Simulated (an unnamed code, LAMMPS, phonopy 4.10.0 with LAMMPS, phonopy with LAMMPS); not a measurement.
# KI (Pm-3m): interatomic potentials against DFT phonons, part 4 of 4

How near do fitted potentials come to DFT for the vibrations of KI (Pm-3m)?

unnamed code; DFT LDA, scalar-relativistic, plane waves, PAW (first level; the others are named where they enter).

So far, highest frequency (cm⁻¹): step 6 (reference phonons by linear response, LDA) 138; step 9 (force constants by phonopy, LAMMPS embedded-ion method (alkali halides) (own …) 313.

### 13. Displaced cells, LAMMPS embedded-ion method (alkali halides)

Level of this step: embedded-ion method (alkali halides) interatomic potential (LAMMPS).

forces.py

```python
import os
import numpy as np
from ase.io import read, write
from ase.calculators.lammpslib import LAMMPSlib
from glob import glob

def calculator(label):
    return LAMMPSlib(lmpcmds=['pair_style eim', 'pair_coeff * * K Id ffield.eim K Id'],
                     atom_types={'K': 1, 'I': 2}, lammps_header=['units metal', 'atom_style charge', 'atom_modify map array sort 0 0'], log_file=label + '.lammps', keep_alive=True)

forces = []
for name in sorted(glob('POSCAR-*')):
    atoms = read(name, format='vasp')
    atoms.calc = calculator(name.replace('POSCAR', 'disp'))
    forces.append(atoms.get_forces())
    print(name, 'energy', round(atoms.get_potential_energy(), 6), 'eV  largest force', round(float(abs(forces[-1]).max()), 5), 'eV/A', flush=True)
np.save('forces.npy', np.array(forces))
```

POSCAR

```
K  I 
 1.0000000000000000
     4.1212125905999999    0.0000000000000000    0.0000000000000000
     0.0000000000000000    4.1212125905999999    0.0000000000000000
     0.0000000000000000    0.0000000000000000    4.1212125905999999
 K   I  
   1   1
Direct
  0.0000000000000000  0.0000000000000000  0.0000000000000000
  0.5000000000000001  0.5000000000000001  0.5000000000000001
```

displace.py

```python
import phonopy
from phonopy.interface.calculator import read_crystal_structure, write_supercells_with_displacements

cell, info = read_crystal_structure('POSCAR', interface_mode='vasp')
ph = phonopy.Phonopy(cell, supercell_matrix=[4, 4, 4], primitive_matrix='P')
ph.generate_displacements(distance=0.03)
write_supercells_with_displacements('vasp', ph.supercell, ph.supercells_with_displacements)
ph.save('phonopy_disp.yaml')
print(len(ph.supercells_with_displacements), 'displaced supercells of', len(ph.supercell), 'atoms')
```

Run with:

```sh
$ python displace.py
$ python forces.py
```

Log:

```text
POSCAR-001 energy -304.229506 eV  largest force 0.4342 eV/A
POSCAR-002 energy -304.227301 eV  largest force 0.58122 eV/A
```

The largest force components lie between 0.43 and 0.58 eV/Å.

### 14. From forces to phonons, LAMMPS embedded-ion method (alkali halides)

phonons.py

```python
import numpy as np
import phonopy

ph = phonopy.load('phonopy_disp.yaml', produce_fc=False, is_nac=False)
f = np.load('forces.npy')
ph.forces = f - f.mean(axis=1, keepdims=True)
ph.produce_force_constants()
ph.symmetrize_force_constants()
ph.run_mesh([4, 4, 4], is_gamma_center=True)
for q, w, x in zip(ph.mesh.qpoints, ph.mesh.weights, ph.mesh.frequencies):
    print('q', np.round(q, 4), 'weight', w, 'THz', np.round(x, 3))
ph.run_mesh([15, 15, 15], is_gamma_center=True)
ph.run_thermal_properties(temperatures=[100, 300], cutoff_frequency=0.05)
for t, F, S, C in zip(*ph.thermal_properties.thermal_properties):
    print(f'T {t:.0f} K  F {F:.3f} kJ/mol  S {S:.3f} J/K/mol  Cv {C:.3f} J/K/mol')
```

Run with:

```sh
$ python phonons.py
```

Log:

```text
q [0. 0. 0.] weight 1 THz [-0.    -0.    -0.    10.189 10.189 10.189]
q [0.25 0.   0.  ] weight 6 THz [ 3.025  3.025  5.078  9.573  9.573 10.328]
q [-0.5  0.   0. ] weight 3 THz [ 4.72   4.72   7.493  8.69   8.69  10.256]
q [0.25 0.25 0.  ] weight 12 THz [ 3.784  3.885  6.242  9.116  9.482 10.811]
q [-0.5   0.25  0.  ] weight 12 THz [ 4.608  5.141  6.152  8.532 10.366 10.807]
q [-0.5 -0.5  0. ] weight 3 THz [ 4.493  5.451  5.451  8.372 11.368 11.368]
q [0.25 0.25 0.25] weight 8 THz [ 4.846  4.846  5.849  9.537 10.276 10.276]
q [-0.5   0.25  0.25] weight 12 THz [ 5.037  5.93   5.958  9.541 10.227 10.806]
q [-0.5  -0.5   0.25] weight 6 THz [ 5.826  6.114  6.114  9.377 10.9   10.9  ]
q [-0.5 -0.5 -0.5] weight 1 THz [ 6.907  6.907  6.907 10.284 10.284 10.284]
T 100 K  F 8.742 kJ/mol  S 10.125 J/K/mol  Cv 20.352 J/K/mol
T 300 K  F 2.762 kJ/mol  S 47.232 J/K/mol  Cv 43.773 J/K/mol
```

Numbers from this step:

* mean frequency: 251.9 cm⁻¹
* Debye temperature (second moment): 495 K
* logarithmic mean frequency: 234.6 cm⁻¹
* highest optical zone-centre mode (no LO-TO term): 339.9 cm⁻¹
* lowest optical zone-centre mode: 339.9 cm⁻¹
* lowest mode on the q mesh (acoustic ones at the zone centre apart): 100.9 cm⁻¹
* zero-point energy per atom: 46.85 meV
* heat capacity at 300 K: 21.89 J/(mol atoms K)
* vibrational entropy at 300 K: 23.63 J/(mol atoms K)

No LO-TO term; unit eigenvectors of the mass-weighted matrix. The modes at Γ (shares of kinetic energy by element, %):

| mode | frequency (cm⁻¹) | symmetry | K % | I % |
| --- | --- | --- | --- | --- |
| 1 | 0.0 | T1u | 24 | 76 |
| 2 | 0.0 | T1u | 24 | 76 |
| 3 | 0.0 | T1u | 24 | 76 |
| 4 | 339.9 | T1u | 76 | 24 |
| 5 | 339.9 | T1u | 76 | 24 |
| 6 | 339.9 | T1u | 76 | 24 |

Frequencies (cm⁻¹) at each irreducible wavevector; negative means imaginary. Frequencies by wavevector:

| q (fractions) | star | mode 1 | mode 2 | mode 3 | mode 4 | mode 5 | mode 6 |
| --- | --- | --- | --- | --- | --- | --- | --- |
| 0 0 0 | 1 | 0 | 0 | 0 | 339.9 | 339.9 | 339.9 |
| 0.25 0 0 | 6 | 100.9 | 100.9 | 169.4 | 319.3 | 319.3 | 344.5 |
| -0.5 0 0 | 3 | 157.4 | 157.4 | 249.9 | 289.9 | 289.9 | 342.1 |
| 0.25 0.25 0 | 12 | 126.2 | 129.6 | 208.2 | 304.1 | 316.3 | 360.6 |
| -0.5 0.25 0 | 12 | 153.7 | 171.5 | 205.2 | 284.6 | 345.8 | 360.5 |
| -0.5 -0.5 0 | 3 | 149.9 | 181.8 | 181.8 | 279.2 | 379.2 | 379.2 |
| 0.25 0.25 0.25 | 8 | 161.7 | 161.7 | 195.1 | 318.1 | 342.8 | 342.8 |
| -0.5 0.25 0.25 | 12 | 168 | 197.8 | 198.8 | 318.2 | 341.1 | 360.4 |
| -0.5 -0.5 0.25 | 6 | 194.3 | 203.9 | 203.9 | 312.8 | 363.6 | 363.6 |
| -0.5 -0.5 -0.5 | 1 | 230.4 | 230.4 | 230.4 | 343 | 343 | 343 |

Phonopy, no LO-TO term. Phonon branches along the path, in cm⁻¹:

| point | branch 1 | branch 2 | branch 3 | branch 4 | branch 5 | branch 6 |
| --- | --- | --- | --- | --- | --- | --- |
| Γ | 0 | 0 | 0 | 340 | 340 | 340 |
| halfway | 101 | 101 | 169 | 319 | 319 | 344 |
| X | 157 | 157 | 250 | 290 | 290 | 342 |
| halfway | 154 | 172 | 205 | 285 | 346 | 360 |
| M | 150 | 182 | 182 | 279 | 379 | 379 |
| halfway | 126 | 130 | 208 | 304 | 316 | 361 |
| Γ | 0 | 0 | 0 | 340 | 340 | 340 |
| halfway | 162 | 162 | 195 | 318 | 343 | 343 |
| R | 230 | 230 | 230 | 343 | 343 | 343 |
| halfway | 168 | 198 | 199 | 318 | 341 | 360 |
| X | 157 | 157 | 250 | 290 | 290 | 342 |
| jump to R | 230 | 230 | 230 | 343 | 343 | 343 |
| halfway | 194 | 204 | 204 | 313 | 364 | 364 |
| M | 150 | 182 | 182 | 279 | 379 | 379 |

The phonon branches as a text plot (rows in cm⁻¹):

```
    371 |           *********                                ****
    356 |          **     *  **            ***  *******    **
    340 |***********       *   *********************** *****
    324 |  **               * **    *   *         *** *     *
    308 |    *   **          *       ***             ***     *
    292 |     ******       **                          ***    *
    276 |           *******                                    **
    261 |
    245 |      ***                                      **
    229 |     *   *                         ******     *  **
    213 |          *       **              ***  ****  *    **
    198 |    *      **   **  *         *****      ****      ***
    182 |           ******            *  *         * **        **
    166 |   *    ***      **  *         *           ** **     *
    150 |      **************        *                ****     **
    134 |     *             *          *
    118 |  * *               * *      *
    103 |   *                       *
     87 |                     * *    *
     71 |  *                   *
     55 | *                     *  **
     40 | *                      *
     24 |*                       * *
      8 |                         *
         Γ      X      M          Γ            R        X|R     M
```

The phonon density of states has structure finer than the step of the table below, so its rows give means over 10 cm⁻¹, whole bins alone (the curve runs from -10 to 400 cm⁻¹). Peaks (cm⁻¹: height): I 155.0: 0.0416, 201.5: 0.0427, 356.2: 0.00915; K 198.9: 0.00731, 304.6: 0.0321, 356.2: 0.0469.

Phonopy on the run's constants, 13x13x13 mesh, Gaussian sigma 2.9 cm-1. Phonon density of states against wavenumber; means over each step; values in 1/cm⁻¹/cell:

| wavenumber (cm⁻¹) | I | K |
| --- | --- | --- |
| 0 | 9.3e-5 | 2.7e-5 |
| 10 | 5.3e-6 | 2.3e-6 |
| 20 | 6.6e-6 | 1.5e-6 |
| 30 | 3.3e-4 | 9.7e-5 |
| 40 | 5.4e-4 | 1.6e-4 |
| 50 | 7.7e-4 | 2.3e-4 |
| 60 | 7.7e-4 | 2.2e-4 |
| 70 | 0.00230 | 6.4e-4 |
| 80 | 0.00193 | 5.3e-4 |
| 90 | 0.00288 | 7.5e-4 |
| 100 | 0.00426 | 0.00102 |
| 110 | 0.00490 | 0.00119 |
| 120 | 0.00752 | 0.00153 |
| 130 | 0.00996 | 0.00188 |
| 140 | 0.0146 | 0.00210 |
| 150 | 0.0314 | 0.00270 |
| 160 | 0.0291 | 0.00288 |
| 170 | 0.0223 | 0.00276 |
| 180 | 0.0208 | 0.00305 |
| 190 | 0.0239 | 0.00392 |
| 200 | 0.0386 | 0.00634 |
| 210 | 0.0274 | 0.00331 |
| 220 | 0.0123 | 0.00135 |
| 230 | 0.00458 | 4.6e-4 |
| 240 | 0.00114 | 1.6e-4 |
| 250 | 2.5e-4 | 6.8e-6 |
| 260 | 3.7e-6 | 0 |
| 270 | 0 | 1.1e-4 |
| 280 | 4.2e-5 | 0.00591 |
| 290 | 4.6e-4 | 0.0181 |
| 300 | 0.00164 | 0.0263 |
| 310 | 0.00247 | 0.0306 |
| 320 | 0.00337 | 0.0283 |
| 330 | 0.00353 | 0.0248 |
| 340 | 0.00444 | 0.0247 |
| 350 | 0.00755 | 0.0413 |
| 360 | 0.00804 | 0.0398 |
| 370 | 0.00472 | 0.0190 |
| 380 | 0.00107 | 0.00380 |
| 390 | 5.2e-6 | 1.9e-5 |

Harmonic thermodynamic functions per atom, summed by phonopy over a mesh off the zone centre; melting is ignored. Thermodynamic functions:

| T (K) | F_vib (meV/atom) | S (J/mol-atom/K) | C_V (J/mol-atom/K) |
| --- | --- | --- | --- |
| 0 | 46.85 | 0 | 0 |
| 50 | 46.74 | 0.887 | 2.713 |
| 100 | 45.3 | 5.072 | 10.18 |
| 200 | 34.64 | 15.31 | 18.86 |
| 300 | 14.28 | 23.63 | 21.89 |
| 400 | -13.71 | 30.12 | 23.14 |
| 500 | -47.73 | 35.36 | 23.77 |
| 600 | -86.7 | 39.73 | 24.12 |
| 700 | -129.9 | 43.46 | 24.33 |
| 800 | -176.6 | 46.72 | 24.47 |
| 900 | -226.6 | 49.61 | 24.57 |
| 1000 | -279.4 | 52.2 | 24.64 |

The highest optical mode at Γ goes from 88 cm⁻¹ in the first level to 340 cm⁻¹ in the same cell, which was relaxed with LDA and not with embedded-ion method (alkali halides).

### 15. The two compared: unnamed-code LDA and LAMMPS embedded-ion method (alkali halides)

Modes are paired by rank here, not by symmetry.

Worked out from the results:

- root-mean-square difference: 202.9 cm⁻¹
- largest difference: 270.9 cm⁻¹

The 12 of 21 modes that differ most. Frequencies side by side:

| q (reciprocal lattice) | mode | unnamed-code LDA (cm⁻¹) | LAMMPS embedded-ion method (alkali halides) (cm⁻¹) |
| --- | --- | --- | --- |
| 0 0 0 | 4 | 88.04 | 339.9 |
| 0 0 0 | 5 | 88.04 | 339.9 |
| 0 0 0 | 6 | 88.04 | 339.9 |
| 0 0 -0.5 | 4 | 73.06 | 289.9 |
| 0 0 -0.5 | 5 | 81.86 | 289.9 |
| 0 0 -0.5 | 6 | 137.5 | 342.1 |
| 0 -0.5 -0.5 | 4 | 69.62 | 279.2 |
| 0 -0.5 -0.5 | 5 | 108.3 | 379.2 |
| 0 -0.5 -0.5 | 6 | 108.3 | 379.2 |
| -0.5 -0.5 -0.5 | 4 | 102.4 | 343 |
| -0.5 -0.5 -0.5 | 5 | 102.4 | 343 |
| -0.5 -0.5 -0.5 | 6 | 102.4 | 343 |

Differences on the mesh leave out the acoustic modes at Γ and count each listed wavevector once.

The largest difference on the solved modes is 270.9 cm⁻¹, 197 % of the first level's highest frequency, between 108 and 379 cm⁻¹ as paired by rank.

### 16. All levels side by side

Results are set side by side.

The reference's highest value is that of its solved modes. Ladder, by row:

| level | volume (Å³/atom) | highest (cm⁻¹) | mean of the real modes (cm⁻¹) | deepest imaginary point, path included (cm⁻¹; 0: none) | zero-point energy (eV/cell) | CPU time (s) | supercell |
| --- | --- | --- | --- | --- | --- | --- | --- |
| unnamed-code LDA | 35 | 137.5 | 75.3 | 0 | 0.02802 | 93.6 | 2x2x2 |
| LAMMPS embedded-ion method (alkali halides) (own cell) | 36.7 | 313.4 | 211 | 0 | 0.07847 | – | 4x4x4 |
| LAMMPS embedded-ion method (alkali halides) | 35 | 379.2 | 251.9 | 0 | 0.09369 | – | 4x4x4 |

The highest mode spans 137.5 to 379.2 cm⁻¹ over the rows.

### 17. Results

```yaml
space_group_after_relaxation: Pm-3m
volume_per_atom: 35.0 Å³
gap_on_the_k_mesh: 3.32 eV
volume_expansion_coefficient_at_300_k_embedded_ion_method_alkali_halides: 34.9 1e-6/K
bulk_modulus_at_300_k_embedded_ion_method_alkali_halides: 114.1 GPa
lattice_thermal_conductivity_at_300_k_embedded_ion_method_alkali_halides: 12.2 W/(m K)
highest_optical_zone_centre_mode_no_lo_to_term_first_level: 88.0 cm⁻¹
lowest_mode_on_the_q_mesh_acoustic_ones_at_the_zone_centre_apart_first_level: 27.7 cm⁻¹
zero_point_energy_per_atom_first_level: 14.0 meV
heat_capacity_at_300_k_first_level: 24.6 J/(mol atoms K)
highest_frequency_dft_lda: 137.5 cm⁻¹
highest_frequency_lammps_embedded_ion_method_alkali_halides_own_cell: 313.4 cm⁻¹
highest_frequency_lammps_embedded_ion_method_alkali_halides: 379.2 cm⁻¹
```

In words: In the first level's cell, LAMMPS embedded-ion method (alkali halides) misses unnamed-code LDA by 148 % of its highest frequency (root mean square). Each in its own relaxed cell, LAMMPS embedded-ion method (alkali halides) misses unnamed-code LDA by 113 % of its highest frequency (root mean square). With unnamed-code LDA, KI is stable on the wavevectors solved, and its spectrum reaches 138 cm⁻¹. Where modes are paired by rank, a crossing of modes can hide larger changes than these shares show. The conductivity holds three-phonon scattering in the relaxation-time approximation alone, on one supercell and mesh, none of them varied; electrons, boundaries and four-phonon events are left out. The quasi-harmonic expansion leaves out anharmonicity at fixed volume and the electrons' free energy. No LO-TO term was added to the displaced-cell results, so polar modes near Γ lack their splitting. Fitted and semiempirical models are trusted only near the systems that they were fitted to. The embedded-ion potential meets volumes and cohesive energies of alkali halides but is several times too stiff (bulk modulus 110 GPa for NaCl). Spin-orbit coupling is left out, which can matter for the heavy elements here. The structure comes from a database and need not be the phase that is stable at ambient conditions. At 300 K the volume is 1.2 % above the static minimum of the scan, which a comparison of a static cell with room-temperature data leaves out.

[Host names and launcher messages were left out of these logs when they were recorded.]

[Logs are printed without paths, hosts, clocks, repeated set-up lines and the standing remarks that a program may print on its own settings, such as how far it seeks lower states.]

[Hosts, paths, dates, database ids (printed as entryN), source tags and the programs' standing remarks are cut or masked in the printed files.]
